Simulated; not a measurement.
# SrO (Fm-3m): Ga_Sr, q = −1, part 2 of 2

Wanted: the geometry of Ga_Sr at charge −1 in SrO (Fm-3m), and the states that it brings. We take a cell of 54 host atoms with 1 Sr taken out and 1 Ga put in.

Plane-wave PAW DFT, r2SCAN; relaxation and single points of a defect supercell at fixed charge in a uniform background.

So far: Starting point; Relaxation, r2SCAN.

## 3. Levels and charges at this geometry

Level of this step: plane-wave PAW DFT, r2SCAN; single point of a charged defect supercell on the structure relaxed with r2SCAN; PAW set soft_1.

The relaxed structure is kept and the sampling changed to a 2×2×2 shifted mesh. This run also reports how far each state near the gap is spread.

The sampling is now a 2×2×2 shifted mesh.

The input, qm1.point/input.yaml:

```yaml
crystal:
  checkpoint: "../qm1.relax.run"
  host: checkpoint
total_charge: -1
basis:
  ecutwfc: 500
  xc_grid: 2
hamiltonian:
  xc: r2scan
  pseudopotentials: { kind: paw, paw: { folder: soft_1 } }
kpoints:
  mp_grid: { grid: [2, 2, 2], shift: [0.5, 0.5, 0.5] }
scf:
  occupations: { method: fermi_dirac, width: 0.01 }
  max_iter: 80
output:
  forces: true
  eigenvalues: true
  charged_corrections:
    epsilon: 3.86
    static_epsilon: 21.43
    defect_position: [0.5, 0.5, 0.5]
  eigenstates: { localisation: true }
  populations: true
  band_densities: [{ bands: [v1, v1] }, { bands: [c1, c1] }]
  write_density: true
  write_potential: true
  volumetric_format: npy
checkpoint:
  read: "../qm1.relax.run"
  write: "../qm1.point.run"
  compress: false
  write_wavefunctions: false
  write_every: 100000
```

Started as:

```bash
dft run input.yaml --threads 4 --pin off --max-ram 15073MiB --backend cpu --events-out ev --progress --plain --runs-dir out
```

Numbers of over 12 decimals in the logs are rounded to 6 here.

The log of the run:

```text
[...]
crystal.checkpoint: the structure is that of <dir>, a `relax` run, at its step 15: its result, under r2scan at a charge of -1 e; 54 atoms read, 0 with a starting moment; crystal.structure_sha256 for this input is
[...]
Crystal: 54 atoms, lattice volume = 927.516 Å³
Basis set: ecut = 500 eV, 23505 PW (Γ), exchange–correlation on 160×160×160 points (8 copies of the dense FFT grid, shifted against one another)
Bands: 272, of which v1, the nominal top of the filled ones, is band 218 counted from 1 (217 counted from 0)
Symmetry: 1 space group operations
[...]
k-points: 4 of 8 (time reversal used)
[...]
Stability of the state it starts from, as read at its close in the unpolarized treatment: not read negative (Ritz values of 1 − χ₀K, real part plus size of imaginary part, from 1.0 to 1.5, by its mixing steps under no symmetry)
[...]
SCF iter   6: F=-111652.031174 eV  HF=-111652.031174 eV  |F-HF|=7.33e-9  |Δ(HF+E_count)|=   1.68e-7  Δρ=2.44e-6  dr2=3.69e-8  dr2_τ=7.20e-9  ethr=2.29e-11  ⟨swp⟩=17.0  Hψ=10658  notcnv=0
SCF 1 converged in 6 iterations: F = -111652.031174 eV  dr2 = 3.69e-8
[...]
SCF converged after 6 iterations
Free energy (F): -111652.031174 eV
[...]
Internal energy: -111652.031174 eV  (E = F + TS)
E sigma→0 (E₀):  -111652.031174 eV
Fermi energy:    10.238490 eV
[...]
--- Forces (eV/Å), atoms counted from 1 ---
  atom   1  Sr     0.00192583     0.00000963     0.00253074
  atom   2  O     -0.00176835    -0.00251899     0.00206056
  [... 6 atoms left out ...]
  atom   9  Sr     0.00217428     0.00262530     0.00162396
  [... 1 atom left out ...]
  atom  11  Sr     0.00042840    -0.00049908    -0.00242964
  [... 11 atoms left out ...]
  atom  23  Sr     0.00173489    -0.00046639    -0.00374361
  [... 3 atoms left out ...]
  atom  27  Ga     0.01428203     0.00691716    -0.01395639
  [... 2 atoms left out ...]
  atom  30  O     -0.01533788    -0.00661000    -0.02456335
  [... 3 atoms left out ...]
  atom  34  O     -0.00644547    -0.03842639    -0.00720352
  [... 1 atom left out ...]
  atom  36  O      0.02262353     0.00700208     0.01573160
  [... 9 atoms left out ...]
  atom  46  O     -0.04681663    -0.01105027    -0.01449641
  [... 1 atom left out ...]
  atom  48  O      0.00297763     0.02149620     0.01214638
  [... 3 atoms left out ...]
  atom  52  O      0.01600627     0.01024963     0.04335670
  [... 2 atoms left out ...]
  max |Σ_I F_I| component: 3.11e-3 eV/Å
--- Charged-cell corrections in eV (Makov–Payne, q = -1.000 e, ε = 3.860 of the electrons, 21.430 with the ions) ---
[...]
E_corr1          = +0.552417  (monopole, q²α_M/2εL)
  F Makov-Payne    = n/a  (the rows are of the electrons' constant alone; dft place-levels tells what screens the charge)
[...]
--- Band table (eV) ---
[...]
[... further k-points left out ...]
--- Löwdin populations: 54 sites ---
  site symbol       q [e]
     0     Sr      8.3338
     1      O      7.3876
  [... 6 atoms left out ...]
     8     Sr      8.3293
  [... 1 atom left out ...]
    10     Sr      8.3290
  [... 11 atoms left out ...]
    22     Sr      8.3291
  [... 3 atoms left out ...]
    26     Ga     13.0609
  [... 2 atoms left out ...]
    29      O      7.3483
  [... 3 atoms left out ...]
    33      O      7.2995
  [... 1 atom left out ...]
    35      O      7.3476
  [... 9 atoms left out ...]
    45      O      7.2123
  [... 1 atom left out ...]
    47      O      7.3080
  [... 3 atoms left out ...]
    51      O      7.2096
  [... 2 atoms left out ...]
  spilling = 0.017562 (of n_electrons = 436.000000)
--- Band densities, each state counted as filled ---
  window                                       electrons  max residual (eV)  cut levels
  bands: [v1, v1]                               2.000000             1.6e-9           0
  bands: [c1, c1]                               2.000000             2.0e-4           0
```

It took 2.5 min on 4 threads of Arm Neoverse V1, shared host; peak memory 5.7 GiB; 9.7 min of CPU time.

Under r2SCAN at a 2×2×2 shifted mesh the largest force component on this structure is 0.05 eV/Å.

From eigenstates.tsv, first k-point; energies on the run's zero. The participation number counts the atoms that a state is spread over, of 54; bands count from 0.

```csv
spin,band,energy (eV),occupation,participation,largest share on,share
both,212,7.210,2.00,25.5,O36,0.07
both,213,7.235,2.00,19.5,O36,0.12
both,214,7.237,2.00,21.7,O48,0.08
both,215,7.345,2.00,13.1,O36,0.12
both,216,7.355,2.00,8.8,O30,0.22
both,217,8.952,2.00,6.0,Ga27,0.33
both,218,11.688,0.00,48.1,Sr1,0.03
both,219,11.739,0.00,48.1,Sr35,0.03
both,220,11.743,0.00,47.5,Sr7,0.03
both,221,12.166,0.00,39.1,Ga27,0.08
both,222,12.211,0.00,46.6,Sr37,0.04
```

Under r2SCAN at the first k-point of a 2×2×2 shifted mesh, the highest filled state is spread over 6 of 54 atoms, and the lowest empty one, 2.74 eV above it, is spread over 48 of 54 atoms.

Löwdin populations of the atoms near the centre, and their excess over far atoms of the same element, which can also hold differences between inequivalent host sites (the log counts sites from 0):

```csv
atom,distance from the centre (Å),electrons,excess
Ga27,0.35,13.061,-
O52,2.54,7.210,-0.169
O46,2.54,7.212,-0.166
O34,2.75,7.300,-0.079
O48,2.78,7.308,-0.070
O30,2.84,7.348,-0.030
O36,2.84,7.348,-0.031
Sr11,3.54,8.329,-0.004
```

Smooth density of the highest filled band in the ac plane at fractional y = 0.500, through the centre, with atoms of Sr and Ga within 0.45 Å of it.

Values in Å⁻³, 13 rows by 16 columns, each cell a mean:
```
 0.00  0.00  0.00  0.00  0.00  0.00  0.00  0.00  0.00  0.00  0.00  0.00  0.00  0.00  0.00  0.00
 0.00  0.00  0.00  0.00  0.00  0.00  0.00  0.00  0.00  0.00  0.00  0.00  0.00  0.00  0.00  0.00
 0.00  0.00  0.00  0.00  0.00  0.00  0.00  0.00  0.00  0.00  0.00  0.00  0.00  0.00  0.00  0.00
 0.00  0.00  0.00  0.00  0.00  0.00  0.00  0.00  0.00  0.00  0.00  0.00  0.00  0.00  0.00  0.00
 0.00  0.00  0.00  0.00  0.00  0.00  0.02  0.02  0.01  0.00  0.00  0.00  0.00  0.00  0.00  0.00
 0.00  0.00  0.00  0.00  0.00  0.01  0.06  0.12  0.09  0.02  0.00  0.00  0.00  0.00  0.00  0.00
 0.00  0.00  0.00  0.00  0.00  0.00  0.04  0.13 -0.18  0.06  0.01  0.00  0.00  0.00  0.00  0.00
 0.00  0.00  0.00  0.00  0.00  0.00  0.01  0.05  0.02  0.05  0.02  0.00  0.00  0.00  0.00  0.00
 0.00  0.00  0.00  0.00  0.00  0.00  0.00  0.00  0.01  0.01  0.00  0.00  0.00  0.00  0.00  0.00
 0.00  0.00  0.00  0.00  0.00  0.00  0.00  0.00  0.00  0.00  0.00  0.00  0.00  0.00  0.00  0.00
 0.00  0.00  0.00  0.00  0.00  0.00  0.00  0.00  0.00  0.00  0.00  0.00  0.00  0.00  0.00  0.00
 0.00  0.00  0.00  0.00  0.00  0.00  0.00  0.00  0.00  0.00  0.00  0.00  0.00  0.00  0.00  0.00
 0.00  0.00  0.00  0.00  0.00  0.00  0.00  0.00  0.00  0.00  0.00  0.00  0.00  0.00  0.00  0.00
```
Columns run along a (10.9 Å), rows up along c (10.9 Å). Atoms in or near the plane, at fractional coordinates: Sr at (0.17, 0.17), Sr at (0.18, 0.50), Sr at (0.18, 0.82), Sr at (0.50, 0.17), Ga at (0.53, 0.47), Sr at (0.50, 0.82), Sr at (0.84, 0.16), Sr at (0.83, 0.50), Sr at (0.84, 0.83).

Smooth density of the lowest empty band in the ac plane at fractional y = 0.500, through the centre, with atoms of Sr and Ga within 0.45 Å of it.

Values in units of 1e-3 Å⁻³, 13 rows by 16 columns, each cell a mean:
```
2.0 2.5 3.4 2.3 1.9 2.0 3.3 3.8 2.1 2.2 2.5 2.8 3.7 3.5 3.2 2.7
2.9 3.6 3.0 2.9 2.3 2.2 3.1 3.7 2.9 3.1 2.6 3.4 4.1 3.2 4.4 3.1
2.3 3.1 2.3 1.4 3.4 2.8 3.2 2.8 1.3 3.8 2.6 2.8 4.2 2.3 3.9 3.2
2.0 1.9 2.7 3.3 1.8 1.7 1.7 1.7 2.8 3.6 2.2 2.0 2.5 3.7 4.4 2.8
2.5 2.1 2.5 2.7 1.8 0.7 0.5 0.7 1.4 2.7 2.9 2.4 2.3 2.9 3.4 3.2
3.4 4.5 3.3 3.3 1.8 0.8 0.2 0.2 1.0 1.8 2.5 3.6 3.7 4.0 4.2 3.1
2.1 3.2 2.0 1.4 2.6 1.5 0.9 0.7 2.7 1.7 2.1 2.6 3.1 1.1 3.9 2.7
2.3 2.4 3.6 3.5 3.6 3.0 2.1 1.8 1.9 0.9 1.8 2.7 3.5 3.7 3.6 3.1
2.5 2.7 2.7 2.5 2.1 2.5 3.0 2.4 2.3 2.2 1.5 2.0 3.0 2.7 2.1 2.2
2.8 3.8 4.1 3.4 2.3 2.0 3.2 4.0 3.0 3.1 2.7 2.4 3.4 3.9 2.2 2.1
2.9 4.8 1.7 3.5 3.5 2.5 3.4 2.6 1.9 3.9 2.9 3.4 3.8 1.3 3.3 2.8
3.2 3.7 4.3 3.6 4.5 3.5 3.7 4.5 3.2 3.7 2.3 2.1 2.6 3.3 3.4 3.6
2.3 2.9 3.0 2.9 2.6 2.9 3.4 2.8 2.5 3.0 2.4 2.2 2.3 3.0 3.5 2.1
```
Columns run along a (10.9 Å), rows up along c (10.9 Å). Atoms in or near the plane, at fractional coordinates: Sr at (0.17, 0.17), Sr at (0.18, 0.50), Sr at (0.18, 0.82), Sr at (0.50, 0.17), Ga at (0.53, 0.47), Sr at (0.50, 0.82), Sr at (0.84, 0.16), Sr at (0.83, 0.50), Sr at (0.84, 0.83).

Valence density in the ac plane at fractional y = 0.500, through the centre, with atoms of Sr and Ga within 0.45 Å of it. It is the smooth field of the valence electrons, not physical close to the nuclei.

Ten steps, logarithmic in the rise over the least value, from '_' (0 e/Å³) to '@' (31 e/Å³), each cell a mean:
```
______________________________________________________________
____..::::..____________..::::....__________..::::::..________
____::--====--..________::--====--..________..--======::..____
____..--======--..______..--======--..______..--========::____
______::========--________::========--..______..--======--..__
________::--====--..________::--====--..________..--====--..__
__________..::::..____________..::::..______________........__
______________________________________________________________
______________________________________________________________
____..::::::..______________________________..::::::..________
____::======--::__________..::::::..________..--======::..____
____..--========::________..--**##++..______..--========::____
______::========--________..--##@@@@==..______..--======--..__
________::--==--::..________..--####++::________..::--==--..__
____________......______________..::::..____________......____
______________________________________________________________
______________________________________________________________
____..::::::..__________..::::::..____________..::::..________
____::======--..________::--====--::________..--======::..____
____::========--..______..--========::________::========--..__
____..::========::________::========--..______..--========::__
________::--==--::__________..--==--::..________..--====--::__
__________........______________......______________..::....__
______________________________________________________________
```
Columns run along a (10.9 Å), rows up along c (10.9 Å). Atoms in or near the plane, at fractional coordinates: Sr at (0.17, 0.17), Sr at (0.18, 0.50), Sr at (0.18, 0.82), Sr at (0.50, 0.17), Ga at (0.53, 0.47), Sr at (0.50, 0.82), Sr at (0.84, 0.16), Sr at (0.83, 0.50), Sr at (0.84, 0.83).

From the caveats of place-levels on the r2SCAN run of this state at a 2×2×2 shifted mesh, each cut to its opening words:

- charge −1: its alignment with the host at atomic sites is doubtful: the cell is too small to show whether the defect's potential has decayed: take a larger one
- charge −1: the far atoms show a dipole or second moment of the defect's charge, for which the correction takes or leaves out 0.054 eV: further moments aren't read, and [...]

## 4. Outcome

```
charge                                                                 : −1
total moment                                                           : none, the run has no spin polarisation
energy gained in the first finished relaxation of this state as set up : 0.98 eV, from the randomly displaced start
largest displacement from the ideal sites                              : 0.34 Å
neighbours of Ga27                                                     : O 2.30, O 2.31, O 2.76, O 2.81, O 3.09, O 3.10 Å
correction by place-levels, image charge and alignment (r2SCAN)        : 0.24 eV
move of Ga27 off its site                                              : 0.34 Å
highest filled state at the first k-point                              : spread over 6 of 54 atoms
lowest empty state at the first k-point                                : 2.74 eV above it, spread over 48 of 54 atoms
```

At charge −1 the cell relaxes by 0.98 eV from its start (a figure that depends in part on that start) in its first finished relaxation; after the last one (r2SCAN) atoms stand up to 0.34 Å from the ideal sites; at the first k-point the highest filled state is spread over 6 of 54 atoms and the lowest empty one lies 2.74 eV above it. place-levels (r2SCAN) holds charge −1 at 0 μB, and puts (0/−1) at 2.50 eV (no change of the lowest state) above the valence top, with a gap of 3.80 eV. The energy fell by 0.980 eV from the randomly displaced start; against the sites as typed, Ga27 ends farthest off, by 0.34 Å, once the mean shift is taken out. Against a neutral run at the same places, place-levels reads the difference in charge as narrow (1.54 Å where it is widest against the cell, wide from 1.55 Å); the carrier so read can be that of either run. What this leaves open: r2SCAN makes the gap too small and tends to spread out bound carriers.

[Logs are printed without paths, hosts, clocks, repeated set-up lines and the standing remarks that a program may print on its own settings, such as how far it seeks lower states.]

[Hosts, paths, dates, database ids (printed as entryN), source tags and the programs' standing remarks are cut or masked in the printed files.]

[A defect's name tells the site on which it was built; relaxed atoms can leave that site.]

[For some hosts the program warned that the k-mesh of the response run may be too coarse for force constants and the static dielectric constant; such warnings are not shown here.]
